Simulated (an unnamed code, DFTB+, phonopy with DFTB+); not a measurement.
**SnSb (Pm-3m): a ladder of cost for phonons**

What does a cheap method lose on the vibrations of SnSb (Pm-3m)?

Method: DFT LDA, scalar-relativistic, plane waves, PAW (first level), in the unnamed code.

### Step 1. Starting point

Symmetry: Pm-3m, No. 221, cubic system. The conventional cell has a = 3.803 Å, b = 3.803 Å, c = 3.803 Å, α = 90.00°, β = 90.00°, γ = 90.00°. Nearest to Sn lie 8 Sb at 3.29 Å. Nearest to Sb lie 8 Sn at 3.29 Å. Farther neighbours are not listed.

### Step 2. A first look

A cheap run with smearing and empty bands tells whether the crystal has a gap, which sets the smearing width and the k meshes later on.

File input.yaml:

```yaml
crystal:
  lattice:
    - [3.803308, 0.0, 0.0]
    - [0.0, 3.803308, 0.0]
    - [0.0, 0.0, 3.803308]
  atoms:
    - { symbol: Sn, position: [0.5, 0.5, 0.5] }
    - { symbol: Sb, position: [0.0, 0.0, 0.0] }
kpoints:
  mp_grid: { grid: [6, 6, 6] }
hamiltonian:
  xc: lda
scf:
  occupations: { method: gaussian, width: 0.1 }
output:
  forces: true
  stress: true
  eigenvalues: true
```

Command:

```bash
$ dft run input.yaml --threads 2 --pin off --max-ram 5120MiB --backend cpu --events-out ev --progress --plain --runs-dir out
```

Numbers of over 12 decimals in the logs are rounded to 6 here.

The program printed:

```text
Engine: dft, x86_64-unknown-linux-gnu
Pseudopotentials: kind: paw
Pseudopotential: Sn, paw, valence charge 14, recommended cutoff 420 eV (normal), Sn.paw
Pseudopotential: Sb, paw, valence charge 15, recommended cutoff 420 eV (normal), Sb.paw
Functional definition: SPW92
  exchange = slater_x
  correlation = pw_c
Crystal: 2 atoms, lattice volume = 55.015 Å³
Basis set: ecut = 420 eV, 1045 PW (Γ)
Bands: 19, of which v1, the nominal top of the filled ones, is band 15 counted from 1 (14 counted from 0)
Symmetry: 48 space group operations
Space group: Pm-3m (ITA 221), of the structure as read, at distance tolerance 3.8e-5 Å
k-points: 20 of 216
Non-local potential: Sn, projectors of the file, l = 0: 2, l = 1: 2, l = 2: 2, l = 3: 2
Non-local potential: Sb, projectors of the file, l = 0: 2, l = 1: 2, l = 2: 2, l = 3: 2
PAW form: soft (Blöchl's): semilocal exchange-correlation on the pseudo side does not see the compensation charge
[...]
E_ewald      = -2898.844651
  E_core_change = 0.983722  (= ΣΔE_core)
  E_smearing   = -0.012865  (= −TS)
  E_closure    = -0.000000  (closes the sum)
  Σ components = -12215.094440   (vs F -12215.094440, Δ=0.00e0)
--- Forces (eV/Å), atoms counted from 1 ---
  atom   1  Sn     0.00000000    -0.00000000    -0.00000000
  atom   2  Sb     0.00000000     0.00000000    -0.00000000
  max |Σ_I F_I| component: 7.36e-30 eV/Å
--- Stress (GPa, compression-positive) ---
       -4.200302       0.000000       0.000000
        0.000000      -4.200302       0.000000
        0.000000       0.000000      -4.200302
  P = ⅓ Tr σ = -4.2003 GPa (-42.003 kbar)
--- Band table (eV; the first three rows and the last of 20) ---
  k-point 0: bands = [... 11 lower, 6.4156, 9.3488, 9.3488, 9.3488, 14.1810, 14.1810, 17.1565, 17.1565]
  k-point 1: bands = [... 11 lower, 5.3447, 9.4736, 9.6603, 9.6603, 14.4257, 15.5746, 16.1369, 16.1728]
  k-point 2: bands = [... 11 lower, 3.3597, 10.2001, 10.5546, 10.5546, 13.4791, 14.2192, 14.2192, 15.1585]
  k-point 19: bands = [... 11 lower, 5.2430, 8.2012, 8.2012, 8.2012, 9.0132, 9.0132, 9.0132, 26.6195]
[key lines of the parts left out:]
SCF converged after 6 iterations
Free energy (F): -12215.094440 eV
Fermi energy:    10.748690 eV
```

The job ended after 0.57 s (2 threads of Intel Xeon Platinum 8488C (Sapphire Rapids), shared host; peak memory 0.37 GiB; 1 s of CPU time).

Worked out from the results:

```
pressure          : -4.200 GPa
volume per atom   : 27.51 Å³
gap on the k-mesh : 0 eV
```

No gap opens on this mesh, so smearing is kept; the start stands at -4.2 GPa.

### Step 3. Relaxation

Harmonic phonons need atoms free of forces, and the cell at zero pressure is wanted, so the reference level first brings cell and atoms to rest.

input.yaml, the sections that differ from step 2:

```yaml
kpoints:
  mp_grid: { grid: [10, 10, 10] }
output:
  forces: true
  stress: true
  eigenvalues: true
  write_density: true
  write_potential: true
  elf: true
  volumetric_format: npy
relax:
  adjacent_minimum: "off"
  f_tol: 0.005
  max_steps: 80
  cell: { stress_tol: 0.05 }
# crystal, hamiltonian, scf: as in step 2
```

The program printed:

```text
[...]
Crystal: 2 atoms, lattice volume = 55.015 Å³
Basis set: ecut = 420 eV, 1045 PW (Γ)
Bands: 19, of which v1, the nominal top of the filled ones, is band 15 counted from 1 (14 counted from 0)
Symmetry: 48 space group operations
[...]
k-points: 56 of 1000
[...]
SCF iter   1: F=—  HF=-12215.121864 eV  |F-HF|=—  |Δ(HF+E_count)|=         —  Δρ=6.35e-3  dr2=9.70e-3  ethr=1.77e-3  ⟨swp⟩=6.2  Hψ=5406  notcnv=0
[...]
SCF iter   6: F=-12215.115461 eV  HF=-12215.115461 eV  |F-HF|=5.05e-8  |Δ(HF+E_count)|=   4.70e-7  Δρ=1.71e-5  dr2=9.71e-8  ethr=3.45e-10  ⟨swp⟩=9.1  Hψ=7720  notcnv=0
SCF 1 converged in 6 iterations: F = -12215.115461 eV  dr2 = 9.71e-8
[...]
relax step   1: F+E_penalty+E_count = -12215.11546099 eV  Δ(F+E_penalty+E_count) = +0.000e0 eV  max|allowed force component| = 1.904e-28 eV/Å  Δτ_max = 0.0000 Å  P = -4.174 GPa  Ω = 55.015 Å³  (6 SCF iters, dr2 threshold 1.00e-7 eV, accepted)
[...]
relax step   2: F+E_penalty+E_count = -12215.17119486 eV  Δ(F+E_penalty+E_count) = -5.573e-2 eV  max|allowed force component| = 2.761e-30 eV/Å  Δτ_max = 0.0000 Å  P = +1.494 GPa  Ω = 49.776 Å³  energy of the carried Pulay correction = +1.183e-3 eV  (5 SCF iters, dr2 threshold 2.00e-7 eV, accepted)
[...]
relax step   4: F+E_penalty+E_count = -12215.17581672 eV  Δ(F+E_penalty+E_count) = -2.286e-4 eV  max|allowed force component| = 1.578e-29 eV/Å  Δτ_max = 0.0000 Å  P = -0.013 GPa  Ω = 50.855 Å³  energy of the carried Pulay correction = +9.299e-4 eV  (3 SCF iters, dr2 threshold 1.87e-7 eV, accepted)
[...]
relax step   5: F+E_penalty+E_count = -12215.17491146 eV  Δ(F+E_penalty+E_count) = +9.053e-4 eV  max|allowed force component| = 1.749e-29 eV/Å  Δτ_max = 0.0000 Å  P = -0.015 GPa  Ω = 50.855 Å³  stress off target by 1.53e-2 GPa  SCF on the basis re-selected at this cell (its energy is not comparable with the rows above)  (6 SCF iters)
basis re-selected at this cell: Δ(F+E_penalty+E_count) = +9.053e-4 eV, ΔP = -0.003 GPa vs the last step (what re-selecting the basis moved, of the pressure what is left beyond the Pulay correction that the steps carried, after the strain that the cell walked since its last selection, with what the two solves' SCF thresholds leave and, on support functions, any second-order correction that the steps lacked; it is no measure of the basis error at this ecutwfc). The dense FFT grid was sized anew with the basis: this SCF ran on 25×25×25 points, the steps before it on 27×27×27, so part of this shift can come from that change (see relax.cell in the input reference). [rest of the remark cut]
SCF converged after 6 iterations
Free energy (F): -12215.174911 eV
[...]
Internal energy: -12215.169692 eV  (E = F + TS)
E sigma→0 (E₀):  -12215.172302 eV
Entropy (-TS):   -0.005220 eV (-2.610 meV/atom)
Fermi energy:    11.861376 eV
[...]
--- Stress (GPa, compression-positive) ---
       -0.015330       0.000000       0.000000
        0.000000      -0.015330       0.000000
        0.000000       0.000000      -0.015330
  P = ⅓ Tr σ = -0.0153 GPa (-0.153 kbar)
--- Band table (eV; the first three rows and the last of 56) ---
  k-point 0: bands = [... 11 lower, 8.0566, 10.4442, 10.4442, 10.4442, 15.3275, 15.3275, 19.0712, 19.0712]
  k-point 1: bands = [... 11 lower, 7.4717, 10.5670, 10.5670, 10.5747, 15.4179, 16.0706, 18.4618, 18.6210]
  k-point 2: bands = [... 11 lower, 6.2072, 10.9077, 10.9308, 10.9308, 15.6892, 17.0037, 17.5093, 17.5093]
  k-point 55: bands = [... 11 lower, 6.6234, 9.1710, 9.1710, 9.1710, 10.0305, 10.0305, 10.0305, 28.8645]
--- Relaxed structure (4 steps of the walk, 4 accepted, 1 SCFs on fresh bases) ---
  F+E_penalty+E_count = -12215.17491146 eV   max|allowed force component| = 1.749e-29 eV/Å   (the final SCF, on the basis selected at the relaxed cell)
  cell:  # Å, volume = 50.8547 Å³
    - [3.704905, 0, 0]
    - [0, 3.704905, 0.0]
    - [0.0, 0.0, 3.704905]
  atoms:
    - { symbol: Sn, position: [0.500000, 0.500000, 0.500000] }
    - { symbol: Sb, position: [0, 0, 0] }
```

Wall time 6.4 s (2 threads); peak memory 0.41 GiB.

The steps of the relaxation:

```csv
step,energy less that of the first step (eV),largest force component (eV/Å),pressure (GPa),volume (Å³)
1,0.0000,0.0000,-4.17,55.02
2,-0.0557,0.0000,1.49,49.78
3,-0.0601,0.0000,-0.27,51.06
4,-0.0604,0.0000,-0.01,50.85
5*,-0.0595,0.0000,-0.02,50.85
```

Relaxation steps marked * repeat the geometry before them on a plane-wave basis chosen anew for their cell, so energy and pressure can jump there.

Forces are held to the 48 operations that the run works with; a distortion that breaks them can't arise in this run.

```csv
"conventional cell, symmetrised",before,after,change
a (Å),3.803,3.705,-2.6 %
b (Å),3.803,3.705,-2.6 %
c (Å),3.803,3.705,-2.6 %
volume (Å³/atom),27.51,25.43,-7.6 %
```

The relaxed structure:

```cif
data_structure
_symmetry_space_group_name_H-M 'P 1'
_symmetry_Int_Tables_number 1
_cell_length_a 3.7049
_cell_length_b 3.7049
_cell_length_c 3.7049
_cell_angle_alpha 90.000
_cell_angle_beta 90.000
_cell_angle_gamma 90.000
_cell_volume 50.85
loop_
_atom_site_label
_atom_site_type_symbol
_atom_site_fract_x
_atom_site_fract_y
_atom_site_fract_z
_atom_site_occupancy
Sn1 Sn 0.50000 0.50000 0.50000 1
Sb2 Sb 0.00000 0.00000 0.00000 1
```

Worked out from the results:

| Quantity | Value |
| --- | --- |
| pressure | -0.01533 GPa |
| volume per atom | 25.43 Å³ |

### Step 4. Tight relaxation

Linear response wants forces and stress near zero, so the relaxation is tightened. Mesh or smearing change with it, which can move the cell a little.

File input.yaml:

```yaml
crystal:
  lattice:
    - [3.70490548, 0.0, 0.0]
    - [0.0, 3.70490548, 0.0]
    - [0.0, 0.0, 3.70490548]
  atoms:
    - { symbol: Sn, position: [0.5, 0.5, 0.5] }
    - { symbol: Sb, position: [0.0, 0.0, 0.0] }
kpoints:
  mp_grid: { grid: [12, 12, 12] }
hamiltonian:
  xc: lda
scf:
  occupations: { method: methfessel_paxton, width: 0.15 }
output:
  forces: true
  stress: true
  eigenvalues: true
relax:
  adjacent_minimum: "off"
  f_tol: 0.001
  max_steps: 60
  cell: { stress_tol: 0.01 }
```

The program printed:

```text
[...]
Crystal: 2 atoms, lattice volume = 50.855 Å³
Basis set: ecut = 420 eV, 1021 PW (Γ)
Bands: 19, of which v1, the nominal top of the filled ones, is band 15 counted from 1 (14 counted from 0)
Symmetry: 48 space group operations
[...]
k-points: 84 of 1728
[...]
SCF iter   1: F=—  HF=-12215.171968 eV  |F-HF|=—  |Δ(HF+E_count)|=         —  Δρ=6.84e-3  dr2=1.04e-2  ethr=1.77e-3  ⟨swp⟩=5.8  Hψ=7874  notcnv=0
[...]
SCF iter   7: F=-12215.165465 eV  HF=-12215.165465 eV  |F-HF|=7.38e-9  |Δ(HF+E_count)|=   9.59e-8  S|Δr|=    0.00e0  Δρ=4.67e-6  dr2=6.00e-9  ethr=3.45e-10  ⟨swp⟩=6.7  Hψ=7532  notcnv=0
SCF 1 converged in 7 iterations: F = -12215.165465 eV  dr2 = 6.00e-9
[...]
relax step   1: F+E_penalty+E_count = -12215.16546479 eV  Δ(F+E_penalty+E_count) = +0.000e0 eV  max|allowed force component| = 2.412e-29 eV/Å  Δτ_max = 0.0000 Å  P = +0.488 GPa  Ω = 50.855 Å³  (7 SCF iters, dr2 threshold 1.00e-7 eV, accepted)
[...]
relax step   2: F+E_penalty+E_count = -12215.16574990 eV  Δ(F+E_penalty+E_count) = -2.851e-4 eV  max|allowed force component| = 5.575e-29 eV/Å  Δτ_max = 0.0000 Å  P = -0.243 GPa  Ω = 51.428 Å³  energy of the carried Pulay correction = -1.390e-4 eV  (3 SCF iters, dr2 threshold 2.00e-7 eV, accepted)
[...]
relax step   4: F+E_penalty+E_count = -12215.16604226 eV  Δ(F+E_penalty+E_count) = -9.750e-5 eV  max|allowed force component| = 6.319e-30 eV/Å  Δτ_max = 0.0000 Å  P = -0.004 GPa  Ω = 51.236 Å³  stress off target by 3.64e-3 GPa  SCF on the basis re-selected at this cell (its energy is not comparable with the rows above)  (6 SCF iters)
basis re-selected at this cell: Δ(F+E_penalty+E_count) = -9.750e-5 eV, ΔP = -0.001 GPa vs the last step (what re-selecting the basis moved, of the pressure what is left beyond the Pulay correction that the steps carried, after the strain that the cell walked since its last selection, with what the two solves' SCF thresholds leave and, on support functions, any second-order correction that the steps lacked; it is no m [...]
SCF converged after 6 iterations
Stability not checked: this state was not tested for a lower state beside it, because cold or Methfessel-Paxton smearing, or corrected tetrahedra, fill the levels in a way that the test cannot read (fill_not_monotonic; see scf.lower_state_search)
Free energy (F): -12215.166042 eV
[...]
Internal energy: -12215.165102 eV  (E = F + TS)
E sigma→0 (E₀):  -12215.165807 eV
Entropy (-TS):   -0.000940 eV (-0.470 meV/atom)
Fermi energy:    11.742805 eV
[...]
--- Stress (GPa, compression-positive) ---
       -0.003635      -0.000000      -0.000000
       -0.000000      -0.003635      -0.000000
       -0.000000      -0.000000      -0.003635
  P = ⅓ Tr σ = -0.0036 GPa (-0.036 kbar)
--- Band table (eV; the first three rows and the last of 84) ---
  k-point 0: bands = [... 11 lower, 7.9008, 10.3400, 10.3400, 10.3400, 15.2153, 15.2153, 18.8877, 18.8877]
  k-point 1: bands = [... 11 lower, 7.4943, 10.4233, 10.4247, 10.4247, 15.2779, 15.7393, 18.4525, 18.5751]
  k-point 2: bands = [... 11 lower, 6.5393, 10.6498, 10.6767, 10.6767, 15.4659, 16.9473, 17.5708, 17.7567]
  k-point 83: bands = [... 11 lower, 6.4910, 9.0792, 9.0792, 9.0792, 9.9315, 9.9315, 9.9315, 28.6538]
--- Relaxed structure (3 steps of the walk, 3 accepted, 1 SCFs on fresh bases) ---
[...]
cell:  # Å, volume = 51.2357 Å³
    - [3.714135, 0, 0]
    - [0, 3.714135, 0]
    - [0, 0, 3.714135]
  atoms:
    - { symbol: Sn, position: [0.5, 0.5, 0.5] }
    - { symbol: Sb, position: [0, 0, 0] }
```

Run time: 6.6 s. Hardware: 2 threads; peak memory 0.45 GiB.

Relaxation path:

```csv
step,energy less that of the first step (eV),largest force component (eV/Å),pressure (GPa),volume (Å³)
1,0.0000,0.0000,0.49,50.85
2,-0.0003,0.0000,-0.24,51.43
3,-0.0005,0.0000,0.00,51.24
4*,-0.0006,0.0000,0.00,51.24
```

Relaxation steps marked * repeat the geometry before them on a plane-wave basis chosen anew for their cell, so energy and pressure can jump there.

The run keeps the 48 symmetry operations that it works with, so distortions that break them were not tested.

```csv
"conventional cell, symmetrised",before,after,change
a (Å),3.705,3.714,+0.2 %
b (Å),3.705,3.714,+0.2 %
c (Å),3.705,3.714,+0.2 %
volume (Å³/atom),25.43,25.62,+0.7 %
```

Final coordinates:

```
Sn Sb
1.0
     3.71413    0.00000    0.00000
     0.00000    3.71413    0.00000
     0.00000    0.00000    3.71413
Sn Sb
1 1
Direct
  0.50000 0.50000 0.50000
  0.00000 0.00000 0.00000
```

Worked out from the results:

```yaml
pressure: -0.003635 GPa
volume_per_atom: 25.62 Å³
```

The pressure is down to 0.004 GPa, small enough for phonons.

### Step 5. Reference phonons by linear response

Linear response needs no supercell and no finite shift, so it serves as the reference.

File input.yaml:

```yaml
crystal:
  lattice:
    - [3.7141345059, 0.0, 0.0]
    - [0.0, 3.7141345059, 0.0]
    - [0.0, 0.0, 3.7141345059]
  atoms:
    - { symbol: Sn, position: [0.5, 0.5, 0.5] }
    - { symbol: Sb, position: [0.0, 0.0, 0.0] }
kpoints:
  mp_grid: { grid: [12, 12, 12] }
hamiltonian:
  xc: lda
scf:
  occupations: { method: methfessel_paxton, width: 0.15 }
output:
  eigenvalues: true
phonons:
  method: dfpt
  qmesh: [3, 3, 3]
  temperatures: { t_max: 1000, t_step: 50 }
  qpath:
    path:
      - [[0.0, 0.0, 0.0], [0.0, 0.5, 0.0], [0.5, 0.5, 0.0], [0.0, 0.0, 0.0], [0.5, 0.5, 0.5], [0.0, 0.5, 0.0]]
      - [[0.5, 0.5, 0.5], [0.5, 0.5, 0.0]]
    npoints: 12
```

The program printed:

```text
[...]
Crystal: 2 atoms, lattice volume = 51.236 Å³
Basis set: ecut = 420 eV, 1021 PW (Γ), exchange–correlation on 50×50×50 points (8 copies of the dense FFT grid, shifted against one another)
Bands: 19, of which v1, the nominal top of the filled ones, is band 15 counted from 1 (14 counted from 0)
Symmetry: 48 space group operations
k-points: 84 of 1728
[...]
SCF iter   1: F=—  HF=-12215.172604 eV  |F-HF|=—  |Δ(HF+E_count)|=         —  Δρ=6.78e-3  dr2=1.03e-2  ethr=1.77e-3  ⟨swp⟩=5.8  Hψ=7869  notcnv=0
[...]
SCF iter   9: F=-12215.166042 eV  HF=-12215.166042 eV  |F-HF|=1.82e-12  |Δ(HF+E_count)|=  7.28e-12  S|Δr|=    0.00e0  Δρ=6.13e-8  dr2=1.64e-12  ethr=1.00e-12  ⟨swp⟩=6.8  Hψ=7114  notcnv=0
SCF 1 converged in 9 iterations: F = -12215.166042 eV  dr2 = 1.64e-12
[...]
phonons: the bands overlap, so this run is a metal and interpolates without the dipole-dipole term. If the crystal is really an insulator or semiconductor, its LO-TO splitting is missing
NSCF: frozen V_eff on 84 k-points
WARN: eigensolver did not converge in 9 slots of this pass, the one above among them; of largest residual over every band (k=81): 1 band(s) unlocked (lowest unlocked band 18, counted from 0; max residual 6.13e-3 eV among the unlocked bands, 6.13e-3 eV over every band); of lowest unlocked band (k=67): band 18
[...]
DFPT response loops at q = (0, 0, 0) (fractional): preconditioner auto → Kerker (q_TF=auto, 2.481 Å⁻¹) (partly filled bands, converged f_vac=0.000); β = 1.00, the filter's whole step (`scf.mixing.beta` (0.50) is not read by the response loops under this deck's `scf.mixing.preconditioner`; to damp them name `kerker` or `kerker_dos`, under which they read `scf.mixing.beta`, and type it under 1.00, their step now; both keys bind the ground state too); Broyden in place of MSR1
[...]
SCF converged after 9 iterations
[...]
Free energy (F): -12215.166042 eV
[...]
Internal energy: -12215.165102 eV  (E = F + TS)
E sigma→0 (E₀):  -12215.165807 eV
Entropy (-TS):   -0.000940 eV (-0.470 meV/atom)
Fermi energy:    11.742805 eV
[...]
--- Band table (eV; the first three rows and the last of 84) ---
  k-point 0: bands = [... 11 lower, 7.9008, 10.3400, 10.3400, 10.3400, 15.2153, 15.2153, 18.8877, 18.8877]
  k-point 1: bands = [... 11 lower, 7.4943, 10.4233, 10.4247, 10.4247, 15.2779, 15.7393, 18.4525, 18.5751]
  k-point 2: bands = [... 11 lower, 6.5393, 10.6498, 10.6767, 10.6767, 15.4659, 16.9473, 17.5708, 17.7567]
  k-point 83: bands = [... 11 lower, 6.4910, 9.0792, 9.0792, 9.0792, 9.9315, 9.9315, 9.9315, 28.6538]
--- Phonons (Γ-DFPT): 2 representative perturbations + reference (Σ response iterations 5) ---
  ASR residual: 2.007e-4 → 0.000e0 eV/Å²; symmetrization residual: 4.589e-5 eV/Å²
  ASR residual per site (eV/Å²): 5.11e-5 2.01e-4
  Γ frequencies (cm⁻¹): 0.00 0.00 0.00 78.48 78.48 78.48
--- Phonons (arbitrary-q DFPT): 4 irreducible q on the 3×3×3 mesh ---
  q = [0.0000, 0.0000, 0.0000] (star 1, of the zone-centre solve; hermiticity 6.74e-5, symmetrization 2.28e-11): -0.00 0.00 0.00 78.48 78.48 78.48
  q = [0.0000, 0.0000, 0.3333] (star 6, 4 solved perturbations in 1848 linear systems a pass and spin channel, the states on 588 of 1728 k-point pairs; hermiticity 1.91e-5, symmetrization 1.42e-10): 46.80 46.80 69.25 69.25 69.60 77.75
[...]
q = [0.3333, 0.3333, 0.3333] (star 8, 2 solved perturbations on 936 of 1728 k-point pairs; hermiticity 2.40e-5, symmetrization 7.98e-12): 26.46 59.95 66.46 66.46 97.36 97.36
  sum rule: each row above includes the acoustic sum rule's correction from the zone centre's row sums; it moved no ω² by more than (0.67 cm⁻¹)²
  mesh force constants: q→R imaginary residual 1.40e-16; ASR residual 2.007e-4 → 0.000e0 eV/Å²; symmetrization residual 1.776e-15 eV/Å²
  interpolated dispersion: 74 rows × 6 modes
  density of states and harmonic sums: on the 18×18×18 q-mesh, interpolated from the force constants of a 3×3×3 supercell (no non-analytic term)
  largest difference from the sums on the solved wave vectors: F 6.73e-2 eV, S 8.71e-5 and C_V 2.13e-5 eV/K
  zero-point energy: 0.022600 eV/cell   skipped modes (ω ≤ 0): 69, of them read as no rigid motion or as one in doubt: 66 (3.400e-1 modes/cell left out, lowest -37.08 cm⁻¹)   left out of the sums: 5.68e-2 of the cell's modes: C_V's classical limit lies that fraction below 3 k_B per atom; for a crystal, a wire or a layer, F and S can be off by more, and a phonons.interpolated_qmesh denser along its periods is the remedy for the sampling
```

Run time: 3.4 min. Hardware: 2 threads; peak memory 2.5 GiB.

Worked out from the results:

```yaml
sum_rule_residual_before_enforcement: 2.01e-4 eV/Å²
lowest_frequency_on_the_path: -36.60 cm⁻¹
share_of_modes_beyond_3i_cm_minus1_on_the_dense_interpolated_mesh: 0.0545
highest_optical_zone_centre_mode_no_lo_to_term: 78.48 cm⁻¹
lowest_optical_zone_centre_mode: 78.48 cm⁻¹
lowest_mode_on_the_q_mesh_acoustic_ones_at_the_zone_centre_apart: 26.31 cm⁻¹
```

Frequencies (cm⁻¹) at each irreducible wavevector; negative means imaginary. Frequencies by wavevector:

```csv
q (fractions),star,mode 1,mode 2,mode 3,mode 4,mode 5,mode 6
0 0 0,1,0,0,0,78.48,78.48,78.48
0 0 0.3333,6,46.8,46.8,69.25,69.25,69.6,77.75
0 0.3333 0.3333,12,26.31,27.26,48.43,50.63,87.35,99.23
0.3333 0.3333 0.3333,8,26.46,59.95,66.46,66.46,97.36,97.36
```

No LO-TO term; unit eigenvectors of the mass-weighted matrix. Modes at Γ, with each element's share of the kinetic energy:

```csv
mode,frequency (cm⁻¹),symmetry,Sn %,Sb %
1,0.0,T1u,49,51
2,0.0,T1u,49,51
3,0.0,T1u,49,51
4,78.5,T1u,51,49
5,78.5,T1u,51,49
6,78.5,T1u,51,49
```

Displacements in mode 4 (78.5 cm⁻¹), the largest set to 1:
```
Sn1  0.00  0.03  1.00
Sb2  0.00 -0.02 -0.98
```

The lowest mode on the 3×3×3 mesh, acoustic ones at Γ apart, lies at 26 cm⁻¹. Between the solved points the interpolation dips to 37i cm⁻¹, which a larger supercell would have to confirm.

(Continued in part 2 of 3.)

[Host names and launcher messages were left out of these logs when they were recorded.]

[Logs are printed without paths, hosts, clocks, repeated set-up lines and the standing remarks that a program may print on its own settings, such as how far it seeks lower states.]

[Hosts, paths, dates, database ids (printed as entryN), source tags and the programs' standing remarks are cut or masked in the printed files.]
